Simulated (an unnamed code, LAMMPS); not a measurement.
## Glassy 57SiO2-27Al2O3-16BaO (mol %) (149 atoms): a reference run and its variants

Density of this cell: 3.40 g/cm³. The cell holds 149 atoms: 25 Si, 24 Al, 7 Ba and 93 O. Its edges and angles: a = 12.287 Å, b = 12.287 Å, c = 12.287 Å, α = 90.0°, β = 90.0°, γ = 90.0°. 149 atoms (25 Si, 24 Al, 7 Ba, 93 O) placed at random at 3.4 g/cm³, melted at 4000 K for 10 ps at fixed volume with the Morse and Coulomb pair potential with partial charges (Pedone, Malavasi, Menziani, Cormack and Segre, J. Phys. Chem. B 110, 11780 (2006)). Quenched from 4000 K to 300 K at 25 K/ps and fixed volume, held 5 ps.

Geometry: as built.

Reference run: Kohn-Sham DFT, PBE, PAW (set soft_2), plane waves (unnamed code), cutoff 420 eV, Γ point, fermi-dirac smearing of 0.025 eV.

- r.m.s. force component: 1.214 eV/Å
- pressure: 7.189 GPa
- gap (highest filled to lowest empty level): 3.668 eV
- SCF cycles: 9
- time: 29 s on 4 threads of INTEL XEON PLATINUM 8581C at 2.30GHz (Emerald Rapids), shared host

**Question.** The same geometry is run again with each of these changes. How far do the results move, and how long does each run take?
- cutoff 500 eV
- functional RPBE
- functional revPBE
- k-mesh 2×2×2
- accuracy high
- support functions medium
- support functions low
- cutoff 250 eV
- scf.occupations.method = "tetrahedron" and scf.occupations.width removed

Each row is set against the plane-wave reference (Kohn-Sham DFT, PBE, PAW (set soft_2), plane waves; r.m.s. force component 1.21 eV/Å). Energies are set beside the reference only for runs with its functional, potentials and electron count. The program adds a Pulay correction for the finite basis to its stress, so pressure follows the cutoff otherwise than in a code without one. Times are for 4 threads of INTEL XEON PLATINUM 8581C at 2.30GHz (Emerald Rapids), shared host. The reference's time includes grids, which some other runs skip.

| run | Δ force, r.m.s. (meV/Å) | share of r.m.s. force (%) | Δ energy (meV/atom) | Δ pressure (GPa) | Δ gap (eV) | cycles | time | host memory (GiB) |
| --- | --- | --- | --- | --- | --- | --- | --- | --- |
| reference | - | - | - | - | - | 9 | 29 s | 3.0 |
| cutoff 500 eV | 0.599 | 0.0493 | -3.15 | 0.0155 | 9.0e-4 | 9 | 33 s | 3.6 |
| functional RPBE | 55.1 | 4.54 | - | 3.67 | 0.163 | 10 | 28 s | 3.0 |
| functional revPBE | 41.3 | 3.41 | - | 2.78 | 0.134 | 10 | 29 s | 3.0 |
| k-mesh 2×2×2 | 1.66 | 0.137 | -0.4 | 0.0075 | -9.0e-4 | 9 | 5.4 min | 7.2 |
| accuracy high | 0.01 | 9.0e-4 | 0 | 0 | 0 | 11 | 34 s | 3.1 |
| support functions medium | 0.933 | 0.0768 | -4.69 | 0.0115 | 3.0e-4 | 15 | 3 min | 4.7 |
| support functions low | 0.963 | 0.0793 | -4.69 | 0.0128 | -3.0e-4 | 13 | 2.6 min | 4.6 |
| cutoff 250 eV | 143 | 11.8 | 1178 | 2.49 | -0.155 | 11 | 14 s | 1.6 |
| scf.occupations.method = "tetrahedron" and scf.occupations.width removed | 0.004 | 3.0e-4 | 0 | 0 | 0 | 9 | 25 s | 3.0 |

Among the changes of functional, dispersion, potentials or spin set against this reference, functional RPBE moves the forces most, by 55 meV/Å r.m.s. (4.5 %). Among numerical settings the force difference runs from 0.004 meV/Å (scf.occupations.method = "tetrahedron" and scf.occupations.width removed) to 143 meV/Å (cutoff 250 eV). At 149 atoms the fastest of the runs at a preset level, support functions low, takes roughly 5.5 times the time of plane waves (whose run also made extra analyses, so the like-for-like ratio is larger), in 13 SCF cycles against 9. Differences between support functions and plane waves include what basis error the plane-wave run still has. 

[Hosts, paths, dates, database ids (printed as entryN), source tags and the programs' standing remarks are cut or masked in the printed files.]
